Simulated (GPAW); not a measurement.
## HgTe: what the settings do to the optical spectrum

Aim: to see which settings the spectrum of HgTe depends on, and what each costs. The cell comes from an older database entry, whose edges can differ from later determinations, mostly by under a per cent.

Calculated with GPAW 26.7.0; DFT, RPBE, plane-wave PAW (GPAW data sets), scalar-relativistic, RPA, optical limit.

The database entry behind the starting cell is an old determination (1926), so it need not match the best structure at ambient conditions.

**1. Set-up**

Symmetry: Fm-3m, No. 225, cubic system. Conventional cell: a = 6.360 Å, b = 6.360 Å, c = 6.360 Å, α = 90.00°, β = 90.00°, γ = 90.00°. Hg has 6 Te at 3.18 Å nearest. Nearest to Te lie 6 Hg at 3.18 Å. Farther neighbours and most contacts between anions are not listed.

**2. Ground state**

First the ground state: is it a metal or has it a gap?

This step: DFT, RPBE, plane-wave PAW (GPAW data sets), scalar-relativistic, ground state (GPAW 26.7.0).

Contents of gs.py:

```python
from ase import Atoms
from ase.dft.bandgap import bandgap
from gpaw import GPAW, PW, FermiDirac

atoms = Atoms(['Hg', 'Te'],
              cell=[[0.00000000, 3.18000000, 3.18000000],
                    [3.18000000, 0.00000000, 3.18000000],
                    [3.18000000, 3.18000000, 0.00000000]],
              scaled_positions=[[0.00000000, 0.00000000, 0.00000000],
                                [0.50000000, 0.50000000, 0.50000000]],
              pbc=[True, True, True])
atoms.calc = GPAW(mode=PW(500), xc='RPBE', kpts={'size': (6, 6, 6), 'gamma': True},
                  occupations=FermiDirac(0.05), maxiter=150, txt='gs.txt')
print('energy (eV)', atoms.get_potential_energy())
print('Fermi level (eV)', atoms.calc.get_fermi_level())
print('valence electrons', atoms.calc.get_number_of_electrons())
print('gap (eV)', bandgap(atoms.calc, output=None)[0])
print('direct gap (eV)', bandgap(atoms.calc, direct=True, output=None)[0])
atoms.calc.write('gs.gpw')
```

Command:

```sh
$ OMP_NUM_THREADS=1 python gs.py
```

Numbers of over 12 decimals in the logs are rounded to 6 here.

The program printed:

```text
__  _  _
 | _ |_)|_||  |
 |__||  | ||/\| - 26.7.0

Versions:
  Python: 3.12.14
  ASE:    3.29.0
  Numpy:  2.5.5
  Scipy:  1.18.1
  Libxc:  7.0.0

Input parameters:
  mode=PW(ecut=500.0),
  kpts=MonkhorstPack(size=(6, 6, 6), gamma=True),
  maxiter=150,
  occupations=Occupations(name='fermi-dirac', width=0.05, fixmagmom=False),
  xc=XC(name='RPBE')

Diagonalizing LCAO Hamiltonian
Converting LCAO to pw mode

[...]
| band index |      eig [eV] | occ [0-2] |
|          0 |       -58.229 |     2.000 |
|        ... |               |           |
|          5 |        -1.747 |     2.000 |
|          6 |        -1.699 |     2.000 |
[...]
|         14 |        12.227 |     0.000 |
|         15 |        12.227 |     0.000 |

No gap
No difference between direct/indirect transitions

--- standard output ---
energy (eV) -3.398569
Fermi level (eV) 4.691470
valence electrons 24.0
gap (eV) 0.0
direct gap (eV) 0.0
[key lines of the parts left out:]
Converged in 10 steps
Free energy:      -3.405886
dipole moment: (-21.900582, -21.900582, -21.900582)  # |e|*Ang
```

Wall time 10 s (1 thread of Arm Neoverse V1, shared host); peak memory 0.16 GiB.

Read-outs, printed or worked out from the files:

* energy: -3.399 eV
* Fermi energy: 4.691 eV
* electrons: 24

There are states at the Fermi level within the smearing, so the occupations stay smeared and the carriers get a Drude term.

**3. Bands for the response**

At the fixed density, many empty bands are solved on the mesh of the response, since the spectrum sums over them.

This step: DFT, RPBE, plane-wave PAW (GPAW data sets), scalar-relativistic, bands at fixed density (GPAW 26.7.0).

Contents of nscf.py:

```python
from ase.dft.bandgap import bandgap
from gpaw import GPAW, FermiDirac

calc = GPAW('gs.gpw').fixed_density(kpts={'size': (12, 12, 12), 'gamma': True}, nbands=50, convergence={'bands': 44},
                                    occupations=FermiDirac(0.05), txt='nscf.txt')
print('gap (eV)', bandgap(calc, output=None)[0])
print('direct gap (eV)', bandgap(calc, direct=True, output=None)[0])
print('top band over the Fermi level (eV)', min(calc.get_eigenvalues(kpt=k)[43] for k in range(len(calc.get_ibz_k_points()))) - calc.get_fermi_level())
calc.write('full.gpw', mode='all')
```

Command:

```sh
$ OMP_NUM_THREADS=1 python nscf.py
```

The program printed:

```text
Diagonalizing LCAO Hamiltonian
Converting LCAO to pw mode
convergence criteria:
- Maximum integral of absolute [eigenst]ate change: 4e-08 eV^2 / valence electron
maximum number of iterations: 150

SCF iterations
|iter     |      energy | eigst |  dens |
|iter:   1||             | +3.61 |       |
|iter:   2||             | +2.24 |       |
|iter:   3||             | +1.22 |       |
[...]
|iter:  13||             | -6.64 |       |
|iter:  14||             | -7.15 |       |
|iter:  15||             | -7.58c|       |
SCF steps: 15
  __  _  _
 | _ |_)|_||  |
 |__||  | ||/\| - 26.7.0

Versions:
  Python: 3.12.14
  ASE:    3.29.0
  Numpy:  2.5.5
  Scipy:  1.18.1
  Libxc:  7.0.0

Input parameters:
  mode=PW(ecut=500.0),
  convergence={'bands': 44},
  gpts=array([24, 24, 24]),
  kpts=MonkhorstPack(size=(12, 12, 12), gamma=True),
  maxiter=150,
  nbands=50,
  occupations=Occupations(name='fermi-dirac', width=0.05, fixmagmom=False),
  parallel={},
  xc=XC(name='RPBE')

--- standard output ---
gap (eV) 0.0
direct gap (eV) 0.0
top band over the Fermi level (eV) 30.447900
```

Run time: 2.6 min. Hardware: 1 thread; peak memory 0.28 GiB.

**4. Dielectric function, RPA**

Transitions between filled and empty bands, summed over the zone, give the optical response, so mesh, band count and broadening shape it.

The induced potential is part of this response.

This step: DFT, RPBE, plane-wave PAW (GPAW data sets), scalar-relativistic, RPA, optical limit (GPAW 26.7.0).

Contents of df.py:

```python
from gpaw.response.df import DielectricFunction

df = DielectricFunction('full.gpw', frequencies={'type': 'nonlinear', 'domega0': 0.03, 'omega2': 8},
                        ecut=50,
                        eta=0.1,
                        nbands=44,
                        rate=0.2,
                        txt='df.txt')
for direction in ['x']:
    df.get_dielectric_function(xc='RPA', direction=direction, filename=f'df_{direction}.csv')
```

Command:

```sh
$ OMP_NUM_THREADS=1 python df.py
```

The program printed:

```text
Using integrator: PointIntegrator
NonLinearFrequencyDescriptor(from 0.000 to 97.120 eV, 538 points)
Nonperiodic BCs:  [False False False]
Using integrator: PointIntegrator
NonLinearFrequencyDescriptor(from 0.000 to 97.120 eV, 538 points)
Nonperiodic BCs:  [False False False]
Using integrator: PointIntegrator

Calculating chi0 body with:
    Ground state adapter containing:
    Number of spins: 1
    Number of kpoints: 1728
    Number of irreducible kpoints: 72
    Number of completely occupied states: 10
    Number of partially occupied states: 13

[...]
Integral kind: spectral function wings

Calculating drude chi0 with:
    Number of frequency points:538
    Plasma frequency decay rate: 0.2 eV

    Ground state adapter containing:
    Number of spins: 1
    Number of kpoints: 1728
    Number of irreducible kpoints: 72
    Number of completely occupied states: 10
    Number of partially occupied states: 13

Symmetries of q_c:
    Direct symmetries (Uq -> q): 48
    Indirect symmetries (TUq -> q): 0
In total 48 allowed symmetries.

72 groups of equivalent kpoints. 95.833333% reduction.

Integral kind: intraband
Plasma frequency:
[[5.23+0.j 0.  -0.j 0.  -0.j]
 [0.  +0.j 5.23+0.j 0.  +0.j]
 [0.  +0.j 0.  -0.j 5.23+0.j]]
```

The job ended after 26 s (1 thread; peak memory 0.34 GiB).

The Im ε, E ∥ x has structure finer than the step of the table below, so its rows give means over 0.5 eV, whole bins alone (the curve runs from 0.619 to 19.9 eV). Peaks (eV: height): 1.66: 31.3, 2.06: 29.8.

Sum at mesh points, not converged in k. Table of Im ε, E ∥ x by photon energy; means over each step:

photon energy (eV), Im ε, E ∥ x and a bar:
```
      1.0       17.9 ####################
      1.5       25.7 #############################
      2.0       26.1 ##############################
      2.5       17.3 ####################
      3.0        7.2 ########
      3.5        4.6 #####
      4.0        5.3 ######
      4.5        3.9 ####
      5.0        3.5 ####
      5.5        3.3 ###
      6.0        2.8 ###
      6.5        2.4 ##
      7.0        3.1 ###
      7.5        2.5 ##
      8.0        2.1 ##
      8.5        1.7 ##
      9.0        1.4 #
      9.5        1.3 #
     10.0        1.0 #
     10.5        1.1 #
     11.0        1.1 #
     11.5        1.0 #
     12.0        1.0 #
     12.5        1.1 #
     13.0        1.0 #
     13.5        0.8 
     14.0        0.7 
     14.5        0.6 
     15.0        0.6 
     15.5        0.5 
     16.0        0.4 
     16.5        0.4 
     17.0        0.4 
     17.5        0.5 
     18.0        0.5 
     18.5        0.5 
     19.0        0.5 
     19.5        0.4
```

**5. Coarser mesh, 6×6×6**

The spectrum is a sum over the zone, so the mesh is the first thing to converge.

This step: DFT, RPBE, plane-wave PAW (GPAW data sets), scalar-relativistic, bands at fixed density (GPAW 26.7.0).

Edit nscf.py of step 3 so:

```diff
@@ -3,3 +3,3 @@
 
-calc = GPAW('gs.gpw').fixed_density(kpts={'size': (12, 12, 12), 'gamma': True}, nbands=50, convergence={'bands': 44},
+calc = GPAW('gs.gpw').fixed_density(kpts={'size': (6, 6, 6), 'gamma': True}, nbands=50, convergence={'bands': 44},
                                     occupations=FermiDirac(0.05), txt='nscf.txt')
```

Command:

```sh
$ OMP_NUM_THREADS=1 python nscf.py
```

The program printed:

```text
Diagonalizing LCAO Hamiltonian
Converting LCAO to pw mode
convergence criteria:
- Maximum integral of absolute [eigenst]ate change: 4e-08 eV^2 / valence electron
maximum number of iterations: 150

SCF iterations
|iter     |      energy | eigst |  dens |
|iter:   1||             | +3.61 |       |
|iter:   2||             | +2.24 |       |
|iter:   3||             | +1.24 |       |
[...]
|iter:  15||             | -6.88 |       |
|iter:  16||             | -7.21 |       |
|iter:  17||             | -7.45c|       |
SCF steps: 17
  __  _  _
 | _ |_)|_||  |
 |__||  | ||/\| - 26.7.0

Versions:
  Python: 3.12.14
  ASE:    3.29.0
  Numpy:  2.5.5
  Scipy:  1.18.1
  Libxc:  7.0.0

Input parameters:
  mode=PW(ecut=500.0),
  convergence={'bands': 44},
  gpts=array([24, 24, 24]),
  kpts=MonkhorstPack(size=(6, 6, 6), gamma=True),
  maxiter=150,
  nbands=50,
  occupations=Occupations(name='fermi-dirac', width=0.05, fixmagmom=False),
  parallel={},
  xc=XC(name='RPBE')

--- standard output ---
gap (eV) 0.0
direct gap (eV) 0.0
top band over the Fermi level (eV) 30.787526
```

Elapsed: 39 s, on 1 thread; peak memory 0.2 GiB.

**6. Dielectric function on the coarser mesh, 6×6×6**

A change of the response mesh tests the sum over the zone.

This step: DFT, RPBE, plane-wave PAW (GPAW data sets), scalar-relativistic, RPA, optical limit (GPAW 26.7.0).

df.py is that of step 4.

Command:

```sh
$ OMP_NUM_THREADS=1 python df.py
```

The program printed:

```text
Using integrator: PointIntegrator
NonLinearFrequencyDescriptor(from 0.000 to 97.120 eV, 538 points)
Nonperiodic BCs:  [False False False]
Using integrator: PointIntegrator
NonLinearFrequencyDescriptor(from 0.000 to 97.120 eV, 538 points)
Nonperiodic BCs:  [False False False]
Using integrator: PointIntegrator

Calculating chi0 body with:
    Ground state adapter containing:
    Number of spins: 1
    Number of kpoints: 216
    Number of irreducible kpoints: 16
    Number of completely occupied states: 10
    Number of partially occupied states: 13

[...]
Integral kind: spectral function wings

Calculating drude chi0 with:
    Number of frequency points:538
    Plasma frequency decay rate: 0.2 eV

    Ground state adapter containing:
    Number of spins: 1
    Number of kpoints: 216
    Number of irreducible kpoints: 16
    Number of completely occupied states: 10
    Number of partially occupied states: 13

Symmetries of q_c:
    Direct symmetries (Uq -> q): 48
    Indirect symmetries (TUq -> q): 0
In total 48 allowed symmetries.

16 groups of equivalent kpoints. 92.592593% reduction.

Integral kind: intraband
Plasma frequency:
[[2.88+0.j 0.  +0.j 0.  +0.j]
 [0.  +0.j 2.88+0.j 0.  +0.j]
 [0.  -0.j 0.  +0.j 2.88+0.j]]
```

Elapsed: 9.3 s, on 1 thread; peak memory 0.32 GiB.

Numbers from this step:

```
centre of weight of the strongest loss peak in the window : 14.89 eV
```

The sum runs over mesh points 0.29 Å⁻¹ apart with no interpolation, so peaks are partly noise of the mesh, and the Drude plasma energy, a sum over the Fermi surface, isn't converged.

The Im ε has structure finer than the step of the table below, so its rows give means over 0.5 eV, whole bins alone (the curve runs from 0.619 to 19.9 eV). Peaks (eV: height): base run 1.66: 31.3, 2.06: 29.8; dielectric function on the coarser mesh, 6×6×6 1.59: 34.3, 1.99: 35.4.

The runs together. The Im ε by photon energy; means over each step:

```csv
photon energy (eV),base run,"dielectric function on the coarser mesh, 6×6×6"
1.0,17.9,6.26
1.5,25.7,24.7
2.0,26.1,27.9
2.5,17.3,15.3
3.0,7.16,3.82
3.5,4.59,4.65
4.0,5.33,3.32
4.5,3.90,2.45
5.0,3.54,3.24
5.5,3.33,2.37
6.0,2.85,3.35
6.5,2.41,2.09
7.0,3.13,3.64
7.5,2.48,2.26
8.0,2.07,2.20
8.5,1.71,1.60
9.0,1.42,1.29
9.5,1.28,1.46
10.0,1.01,0.657
10.5,1.07,0.965
11.0,1.07,1.26
11.5,1.02,1.24
12.0,0.992,0.786
12.5,1.10,1.05
13.0,0.995,0.909
13.5,0.788,0.924
14.0,0.663,0.776
14.5,0.609,0.522
15.0,0.581,0.552
15.5,0.521,0.504
16.0,0.450,0.476
16.5,0.449,0.392
17.0,0.429,0.398
17.5,0.462,0.560
18.0,0.471,0.468
18.5,0.476,0.488
19.0,0.462,0.427
19.5,0.393,0.365
```

**7. Results**

**Reading.** The carriers' damping of 0.2 eV is typed, not computed; it shapes the response at the lowest energies. Spin-orbit coupling is left out although heavy atoms are present. In this version of GPAW the matrix elements of the optical limit are incomplete, which can lower ε − 1 by up to a tenth where first-row anions or d states rule, and shift it by more in d metals. GPAW's carrier term has the form −ωp²/(ω + i·rate)², which damps like twice the rate and fails at low energy, so the curves leave the lowest energies out. In the base run the sum runs over mesh points 0.14 Å⁻¹ apart with no interpolation, so peaks are partly noise of the mesh, and the Drude plasma energy, a sum over the Fermi surface, isn't converged.

[Machine, clock and banner lines and Python warnings are left out of the logs.]

[Logs are printed without paths, hosts, clocks, repeated set-up lines and the standing remarks that a program may print on its own settings, such as how far it seeks lower states.]

[Hosts, paths, dates, database ids (printed as entryN), source tags and the programs' standing remarks are cut or masked in the printed files.]
